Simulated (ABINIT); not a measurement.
# How the form of the self-energy moves the gap of BiTeI (P3m1)

Aim: compare treatments of exchange, screening and correlation for the gap of BiTeI (P3m1).

Method: LDA and many-body steps on it, plane waves, in ABINIT 10.8.3.

**What was measured.**

- Gap 0.38 eV: experimental band gap quoted from earlier work; bulk crystal (quoted in “Infrared and Raman spectroscopy measurements of a transition in the crystal structure and a closing of the energy gap of BiTeI under pressure”, 2013, arxiv:1305.5485).

## (1) The structure

The structure is trigonal, space group P3m1 (No. 156). Conventional cell: a = 4.339 Å, b = 4.339 Å, c = 6.854 Å, α = 90.00°, β = 90.00°, γ = 120.00°. Bi has 3 Te at 3.02 Å and 3 I at 3.25 Å nearest. Nearest to Te lie 3 Bi at 3.02 Å. Nearest to I lie 3 Bi at 3.25 Å. Farther neighbours and most contacts between anions are not listed.

 The runs that relaxed it are not among those shown. Spin-orbit coupling is left out unless a step names it.

## (2) Empty states on the mesh, 3×3×2 mesh, 281 bands

This step: ABINIT 10.8.3; DFT, LDA, plane waves, norm-conserving pseudopotentials.

The sums over transitions need many empty states on a uniform mesh; this step solves for them.

run.abi

```
acell 3*1.0 Angstrom
rprim 
  4.339000001720 -0.000000000399 0.000000000000
  -2.169500000514 3.757684228710 0.000000000000
  0.000000000000 0.000000000000 6.854000000000
ntypat 3
znucl 83 52 53
natom 3
typat 1 2 3
xred 
  -0.000000000000 -0.000000000000 0.921045105949
  0.666666666667 0.333333333333 0.674954292903
  0.333333333333 0.666666666667 0.223300591148
pp_dirpath "pseudos"
pseudos "Bi.upf, Te.upf, I.upf"
ecut 34
ngkpt 3 3 2
nshiftk 1
shiftk 0 0 0
kptopt 1
chksymbreak 0
iscf -2
irdden 1
istwfk *1
nband 281
nbdbuf 24
tolwfr 1e-09
nstep 60
prtvol 0
indata_prefix "in"
outdata_prefix "out"
tmpdata_prefix "tmp"
```

Command:

```sh
$ OMP_NUM_THREADS=1 mpirun -n 8 abinit run.abi > log
```

Numbers of over 12 decimals in the logs are rounded to 6 here.

What it wrote:

```text
.Version 10.8.3 of ABINIT. v10.8.2 released Aug 2026.

 Symmetries : space group P3 m 1 (#156); Bravais hP (primitive hexag.)
[... echo of the input left out ...]
== DATASET  1 ==================================================================
-   mpi_nproc: 8, omp_nthreads: 1 (-1 if OMP is not activated)
-    --> not optimal distribution: autoparal keyword recommended in input file <--

--- !DatasetInfo
iteration_state: {dtset: 1, }
dimensions: {natom: 3, nkpt: 6, mband: 281, nsppol: 1, nspinor: 1, nspden: 1, mpw: 7173, }
cutoff_energies: {ecut:  34.0, pawecutdg:  -1.0, }
[...]
3.38599    3.42529    3.42529    3.43597    3.43597    3.43771    3.45650    3.45702
   3.46637    3.46637    3.48712    3.51473    3.51881    3.51911    3.53813    3.55183
   3.57625
 prteigrs : prtvol=0 or 1, do not print more k-points.

== END DATASET(S) ==============================================================
================================================================================

 -outvars: echo values of variables after computation  --------
            nband         281
             nkpt           6
          spgroup         156
 [... the other variables as echoed above ...]

 Calculation completed.
```

The job ended after 1.9 min (8 MPI ranks of Arm Neoverse V1, shared host; peak memory 0.9 GiB).

Numbers from this step:

```yaml
gap: 1.118 eV
k_of_the_valence_top: 0, 0, 0.5
k_of_the_conduction_bottom: 0, 0, 0.5
least_direct_gap: 1.118 eV
k_points_computed: 6
lowest_point_of_the_top_converged_band_above_the_valence_top: 87.8743 eV
```

On this mesh the gap is 1.118 eV.

The density comes from a self-consistent run that is not shown.

## (3) Screening, 3×3×2 mesh, 257 bands, screening to 152.4 eV

The RPA dielectric matrix is built and inverted for each q.

This step: RPA screening on LDA, plane waves, norm-conserving pseudopotentials.

Changes to run.abi since step 2:

```diff
@@ -21,10 +21,11 @@
 chksymbreak 0
-iscf -2
-irdden 1
 istwfk *1
-nband 281
-nbdbuf 24
-tolwfr 1e-09
-nstep 60
-prtvol 0
+occopt 1
+irdwfk 1
+optdriver 3
+nband 257
+ecuteps 5.6
+inclvkb 2
+awtr 1
+symchi 1
 indata_prefix "in"
```

What it wrote:

```text
.Version 10.8.3 of ABINIT. v10.8.2 released Aug 2026.

 Symmetries : space group P3 m 1 (#156); Bravais hP (primitive hexag.)
[... echo of the input left out ...]
== DATASET  1 ==================================================================
-   mpi_nproc: 8, omp_nthreads: 1 (-1 if OMP is not activated)

--- !DatasetInfo
iteration_state: {dtset: 1, }
dimensions: {natom: 3, nkpt: 6, mband: 257, nsppol: 1, nspinor: 1, nspden: 1, mpw: 7173, }
cutoff_energies: {ecut:  34.0, pawecutdg:  -1.0, }
electrons: {nelect:   3.80000000E+01, charge:   0.00000000E+00, occopt:   1.00000000E+00, tsmear:   1.00000000E-02, }

 SCREENING: Calculation of the susceptibility and dielectric matrices

 Based on a program developped by R.W. Godby, V. Olevano, G. Onida, and L. Reining.
 Incorporated in ABINIT by V. Olevano, G.-M. Rignanese, and M. Torrent.
.Using double precision arithmetic ; gwpc =  8

[... cell and pseudopotentials left out ...]
--------------------------------------------------------------------------------

 ==== K-mesh for the wavefunctions ====
 Number of points in the irreducible wedge :     6
[... list of points left out ...]
 Together with  6 symmetry operations and time-reversal symmetry
 yields    18 points in the full Brillouin Zone.

 ==== Q-mesh for the screening function ====
 Number of points in the irreducible wedge :     6
[... list of points left out ...]
 Together with  6 symmetry operations and time-reversal symmetry
 yields    18 points in the full Brillouin Zone.

 setmesh: FFT mesh size selected  =    27x   27x   48
          total number of points  =        34992

 vcoul_init : cutoff-mode = AUXILIARY_FUNCTION
 q-points for optical limit:   1
     1)      0.000010    0.000020    0.000030

- screening: taking advantage of time-reversal symmetry
- Maximum band index for partially occupied states nbvw = 19
- Remaining bands to be divided among processors   nbcw = 238
- Number of bands treated by each node ~29

 Number of electrons calculated from density =   38.0000; Expected =   38.0000
 average of density, n =  0.050389
 r_s =    1.6795
 omega_plasma =   21.6532 [eV]

 calculating chi0 at frequencies [eV] :
  1    0.000000E+00    0.000000E+00
  2    0.000000E+00    2.165320E+01

--------------------------------------------------------------------------------
  q-point number  1        q = ( 0.000000, 0.000000, 0.000000) [r.l.u.]
--------------------------------------------------------------------------------
[... chi0 elements left out ...]
 For q-point:  0.000010 0.000020 0.000030
  dielectric constant =  15.6301
  dielectric constant without local fields =  18.9581

  Average fulfillment of the sum rule on Im[epsilon] for q-point    1 :    107.78  [%]
[... wings left out ...]
  q-point number  2        q = ( 0.333333, 0.000000, 0.000000) [r.l.u.]
--------------------------------------------------------------------------------
[... chi0 elements left out ...]
  Average fulfillment of the sum rule on Im[epsilon] for q-point    2 :    116.30  [%]

 [... 4 further q-points ...]
```

Wall time 56 s (8 MPI ranks); peak memory 2.3 GiB; 7.4 min of CPU time.

This step gave:

```
ε∞ with local fields, on this mesh, along the program's q direction : 15.63
the same without local fields                                       : 18.96
plasma frequency                                                    : 21.65 eV
plane waves in the screening matrix                                 : 487
```

Local fields lower ε∞ by 18 %. On a Γ-centred mesh this coarse the value itself is usually too large, while a short band sum pulls it down.

## (4) G0W0, Godby-Needs plasmon pole

The self-energy is evaluated for the states that the input lists, and the levels follow from it, in one-shot runs by the linearised quasiparticle equation.

This step: G0W0 on LDA, plane waves, norm-conserving pseudopotentials.

Changes to run.abi since step 3:

```diff
@@ -24,8 +24,17 @@
 irdwfk 1
-optdriver 3
+optdriver 4
 nband 257
+gwcalctyp 0
+ecutsigx 34
+symsigma 1
+nkptgw 2
+kptgw 
+  0.0000000000 0.0000000000 0.5000000000
+  0.0000000000 0.0000000000 0.0000000000
+bdgw 
+  17 22
+  17 22
 ecuteps 5.6
-inclvkb 2
-awtr 1
-symchi 1
+irdscr 1
+ppmodel 1
 indata_prefix "in"
```

What it wrote:

```text
.Version 10.8.3 of ABINIT. v10.8.2 released Aug 2026.

 Symmetries : space group P3 m 1 (#156); Bravais hP (primitive hexag.)
[... echo of the input left out ...]
== DATASET  1 ==================================================================
-   mpi_nproc: 8, omp_nthreads: 1 (-1 if OMP is not activated)

--- !DatasetInfo
iteration_state: {dtset: 1, }
dimensions: {natom: 3, nkpt: 6, mband: 257, nsppol: 1, nspinor: 1, nspden: 1, mpw: 7173, }
cutoff_energies: {ecut:  34.0, pawecutdg:  -1.0, }
electrons: {nelect:   3.80000000E+01, charge:   0.00000000E+00, occopt:   1.00000000E+00, tsmear:   1.00000000E-02, }

 SIGMA: Calculation of the GW corrections

 Based on a program developped by R.W. Godby, V. Olevano, G. Onida, and L. Reining.
 Incorporated in ABINIT by V. Olevano, G.-M. Rignanese, and M. Torrent.
.Using double precision arithmetic ; gwpc =  8

[... cell and pseudopotentials left out ...]
--------------------------------------------------------------------------------

 ==== K-mesh for the wavefunctions ====
 Number of points in the irreducible wedge :     6
[... list of points left out ...]
 Together with  6 symmetry operations and time-reversal symmetry
 yields    18 points in the full Brillouin Zone.

 ==== Q-mesh for screening function ====
 Number of points in the irreducible wedge :     6
[... list of points left out ...]
 Together with  6 symmetry operations and time-reversal symmetry
 yields    18 points in the full Brillouin Zone.

 vcoul_init : cutoff-mode = AUXILIARY_FUNCTION
 q-points for optical limit:   1
     1)      0.000010    0.000020    0.000030
 setmesh: FFT mesh size selected  =    40x   40x   72
          total number of points  =       115200

 Number of electrons calculated from density =   38.0000; Expected =   38.0000
 average of density, n =  0.050389
 r_s =    1.6795
 omega_plasma =   21.6532 [eV]

 === KS Band Gaps ===
  >>>> For spin  1
   Minimum direct gap =   1.1181 [eV], located at k-point      :   0.0000  0.0000  0.5000
   Fundamental gap    =   1.1181 [eV], Top of valence bands at :   0.0000  0.0000  0.5000
                                       Bottom of conduction at :   0.0000  0.0000  0.5000
 SIGMA fundamental parameters:
 PLASMON POLE MODEL  1
 number of plane-waves for SigmaX                 7173
 number of plane-waves for SigmaC and W            487
 number of plane-waves for wavefunctions          7173
 number of bands                                   257
 number of independent spin polarizations            1
 number of spinorial components                      1
 number of k-points in IBZ                           6
 number of q-points in IBZ                           6
 number of symmetry operations                       6
 number of k-points in BZ                           18
 number of q-points in BZ                           18
 number of frequencies for dSigma/dE                 9
 frequency step for dSigma/dE [eV]                0.25
 number of omega for Sigma on real axis              0
 max omega for Sigma on real axis  [eV]           0.00
 zcut for avoiding poles [eV]                     0.10

 EPSILON^-1 parameters (SCR file):
 dimension of the eps^-1 matrix on file            487
 dimension of the eps^-1 matrix used               487
 number of plane-waves for wavefunctions          7173
 number of bands                                   257
 number of q-points in IBZ                           6
 number of frequencies                               2
 number of real frequencies                          1
 number of imag frequencies                          1

 matrix elements of self-energy operator (all in [eV])

 Perturbative Calculation

--- !SelfEnergy_ee
iteration_state: {dtset: 1, }
kpoint     : [   0.000,    0.000,    0.500, ]
spin       : 1
KS_gap     :    1.118
QP_gap     :    1.578
Delta_QP_KS:    0.460
data: !SigmaeeData |
     Band     E0 <VxcDFT>   SigX SigC(E0)      Z dSigC/dE  Sig(E)    E-E0       E
       17   2.320 -11.982 -14.297   1.540   0.778  -0.285 -12.586  -0.604   1.716
       18   2.320 -11.982 -14.297   1.540   0.778  -0.285 -12.586  -0.604   1.716
       19   2.933 -12.013 -13.441   0.835   0.783  -0.276 -12.478  -0.465   2.467
       20   4.051 -10.935  -7.905  -3.037   0.794  -0.260 -10.940  -0.005   4.045
       21   4.757 -11.357  -8.547  -2.901   0.789  -0.267 -11.429  -0.071   4.685
       22   4.757 -11.357  -8.547  -2.901   0.789  -0.267 -11.429  -0.071   4.685

--- !SelfEnergy_ee
iteration_state: {dtset: 1, }
kpoint     : [   0.000,    0.000,    0.000, ]
spin       : 1
KS_gap     :    2.321
QP_gap     :    2.951
Delta_QP_KS:    0.630
data: !SigmaeeData |
     Band     E0 <VxcDFT>   SigX SigC(E0)      Z dSigC/dE  Sig(E)    E-E0       E
[...]
20   4.503 -10.960  -7.843  -3.080   0.789  -0.268 -10.931   0.029   4.533
       21   5.048 -11.603  -8.733  -2.966   0.787  -0.271 -11.679  -0.076   4.972
       22   5.048 -11.603  -8.733  -2.966   0.787  -0.271 -11.679  -0.076   4.972

== END DATASET(S) ==============================================================
================================================================================

 -outvars: echo values of variables after computation  --------
           etotal      0.0000000000E+00
            nband         257
             nkpt           6
          spgroup         156
 [... the other variables as echoed above ...]

 Calculation completed.
```

Run time: 31 s. Hardware: 8 MPI ranks; peak memory 2.4 GiB.

This step gave:

| Item | Value |
| --- | --- |
| G0W0 gap on the points computed | 1.578 eV |
| starting gap on the mesh | 1.118 eV |
| k of the valence top | 0, 0, 0.5 |
| k of the conduction bottom | 0, 0, 0.5 |
| Z at the valence top | 0.783 |
| Z at the conduction bottom | 0.794 |
| least direct G0W0 gap on the computed points | 1.578 eV |

The gap on the mesh goes from 1.12 eV to 1.58 eV, a correction of +0.46 eV.

## (5) G0W0, Hybertsen-Louie plasmon pole

Changes to run.abi since step 4:

```diff
@@ -38,3 +38,3 @@
 irdscr 1
-ppmodel 1
+ppmodel 2
 indata_prefix "in"
```

What it wrote:

```text
.Version 10.8.3 of ABINIT. v10.8.2 released Aug 2026.

 Symmetries : space group P3 m 1 (#156); Bravais hP (primitive hexag.)
[... echo of the input left out ...]
== DATASET  1 ==================================================================
-   mpi_nproc: 8, omp_nthreads: 1 (-1 if OMP is not activated)

--- !DatasetInfo
iteration_state: {dtset: 1, }
dimensions: {natom: 3, nkpt: 6, mband: 257, nsppol: 1, nspinor: 1, nspden: 1, mpw: 7173, }
cutoff_energies: {ecut:  34.0, pawecutdg:  -1.0, }
electrons: {nelect:   3.80000000E+01, charge:   0.00000000E+00, occopt:   1.00000000E+00, tsmear:   1.00000000E-02, }

 SIGMA: Calculation of the GW corrections

 Based on a program developped by R.W. Godby, V. Olevano, G. Onida, and L. Reining.
 Incorporated in ABINIT by V. Olevano, G.-M. Rignanese, and M. Torrent.
.Using double precision arithmetic ; gwpc =  8

[... cell and pseudopotentials left out ...]
--------------------------------------------------------------------------------

 ==== K-mesh for the wavefunctions ====
 Number of points in the irreducible wedge :     6
[... list of points left out ...]
 Together with  6 symmetry operations and time-reversal symmetry
 yields    18 points in the full Brillouin Zone.

 ==== Q-mesh for screening function ====
 Number of points in the irreducible wedge :     6
[... list of points left out ...]
 Together with  6 symmetry operations and time-reversal symmetry
 yields    18 points in the full Brillouin Zone.

 vcoul_init : cutoff-mode = AUXILIARY_FUNCTION
 q-points for optical limit:   1
     1)      0.000010    0.000020    0.000030
 setmesh: FFT mesh size selected  =    40x   40x   72
          total number of points  =       115200

 Number of electrons calculated from density =   38.0000; Expected =   38.0000
[...]
number of omega for Sigma on real axis              0
 max omega for Sigma on real axis  [eV]           0.00
 zcut for avoiding poles [eV]                     0.10

 EPSILON^-1 parameters (SCR file):
 dimension of the eps^-1 matrix on file            487
 dimension of the eps^-1 matrix used               487
 number of plane-waves for wavefunctions          7173
 number of bands                                   257
 number of q-points in IBZ                           6
 number of frequencies                               2
 number of real frequencies                          1
 number of imag frequencies                          1

 matrix elements of self-energy operator (all in [eV])

 Perturbative Calculation

--- !SelfEnergy_ee
iteration_state: {dtset: 1, }
kpoint     : [   0.000,    0.000,    0.500, ]
spin       : 1
KS_gap     :    1.118
QP_gap     :    1.610
Delta_QP_KS:    0.492
data: !SigmaeeData |
     Band     E0 <VxcDFT>   SigX SigC(E0)      Z dSigC/dE  Sig(E)    E-E0       E
       17   2.320 -11.982 -14.297   1.179   0.827  -0.209 -12.922  -0.940   1.379
       18   2.320 -11.982 -14.297   1.179   0.827  -0.209 -12.922  -0.940   1.379
       19   2.933 -12.013 -13.441   0.506   0.832  -0.203 -12.780  -0.767   2.165
[...]
--- !SelfEnergy_ee
iteration_state: {dtset: 1, }
kpoint     : [   0.000,    0.000,    0.000, ]
spin       : 1
KS_gap     :    2.321
QP_gap     :    2.973
Delta_QP_KS:    0.653
data: !SigmaeeData |
     Band     E0 <VxcDFT>   SigX SigC(E0)      Z dSigC/dE  Sig(E)    E-E0       E
[...]
21   5.048 -11.603  -8.733  -3.220   0.832  -0.202 -11.894  -0.291   4.757
       22   5.048 -11.603  -8.733  -3.220   0.832  -0.202 -11.894  -0.291   4.757

== END DATASET(S) ==============================================================
================================================================================

 -outvars: echo values of variables after computation  --------
           etotal      0.0000000000E+00
            nband         257
             nkpt           6
          spgroup         156
 [... the other variables as echoed above ...]

 Calculation completed.
```

Run time: 30 s. Hardware: 8 MPI ranks; peak memory 2.2 GiB.

This step gave:

- G0W0 gap on the points computed: 1.611 eV
- starting gap on the mesh: 1.118 eV
- k of the valence top: 0, 0, 0.5
- k of the conduction bottom: 0, 0, 0.5
- Z at the valence top: 0.832
- Z at the conduction bottom: 0.835
- least direct G0W0 gap on the computed points: 1.611 eV

Against G0W0 in ABINIT (3×3×2 mesh, 257 bands, screening to 152.4 eV, Godby-Needs plasmon pole), the gap moves by +0.033 eV.

## (6) G0W0, von der Linden-Horsch plasmon pole

Changes to run.abi since step 5:

```diff
@@ -38,3 +38,3 @@
 irdscr 1
-ppmodel 2
+ppmodel 3
 indata_prefix "in"
```

What it wrote:

```text
.Version 10.8.3 of ABINIT. v10.8.2 released Aug 2026.

 Symmetries : space group P3 m 1 (#156); Bravais hP (primitive hexag.)
[... echo of the input left out ...]
== DATASET  1 ==================================================================
-   mpi_nproc: 8, omp_nthreads: 1 (-1 if OMP is not activated)

--- !DatasetInfo
iteration_state: {dtset: 1, }
dimensions: {natom: 3, nkpt: 6, mband: 257, nsppol: 1, nspinor: 1, nspden: 1, mpw: 7173, }
cutoff_energies: {ecut:  34.0, pawecutdg:  -1.0, }
[...]
Band     E0 <VxcDFT>   SigX SigC(E0)      Z dSigC/dE  Sig(E)    E-E0       E
[...]
21   5.048 -11.603  -8.733  -3.321   0.840  -0.191 -11.982  -0.379   4.669
       22   5.048 -11.603  -8.733  -3.321   0.840  -0.191 -11.982  -0.379   4.669

== END DATASET(S) ==============================================================
================================================================================

 -outvars: echo values of variables after computation  --------
           etotal      0.0000000000E+00
            nband         257
             nkpt           6
          spgroup         156
 [... the other variables as echoed above ...]

 Calculation completed.
```

Wall time 16 s (8 MPI ranks); peak memory 2 GiB; 2.1 min of CPU time.

This step gave:

- G0W0 gap on the points computed: 1.644 eV
- starting gap on the mesh: 1.118 eV
- k of the valence top: 0, 0, 0.5
- k of the conduction bottom: 0, 0, 0.5
- least direct G0W0 gap on the computed points: 1.644 eV

Against G0W0 in ABINIT (3×3×2 mesh, 257 bands, screening to 152.4 eV, Godby-Needs plasmon pole), the gap moves by +0.066 eV.

(Part 1 of 2 ends here.)

[Paths, hosts, dates, memory and timing lines, banners, echoed tables and standing remarks are left out of the program output.]

[Logs are printed without paths, hosts, clocks, repeated set-up lines and the standing remarks that a program may print on its own settings, such as how far it seeks lower states.]

[Runs of the session that timed out or met a known fault of the program may be left out.]

[Hosts, paths, dates, database ids (printed as entryN), source tags and the programs' standing remarks are cut or masked in the printed files.]

[G0W0 gaps are taken among the corrected bands and points alone; a level outside them can change the order at an edge.]

[Where the unnamed code stands beside ABINIT at settings called matched, ABINIT's density can come from a denser mesh and the files from another edition; pairs whose starting gaps differed by over 0.03 eV were left out, so agreement reads better than it is.]
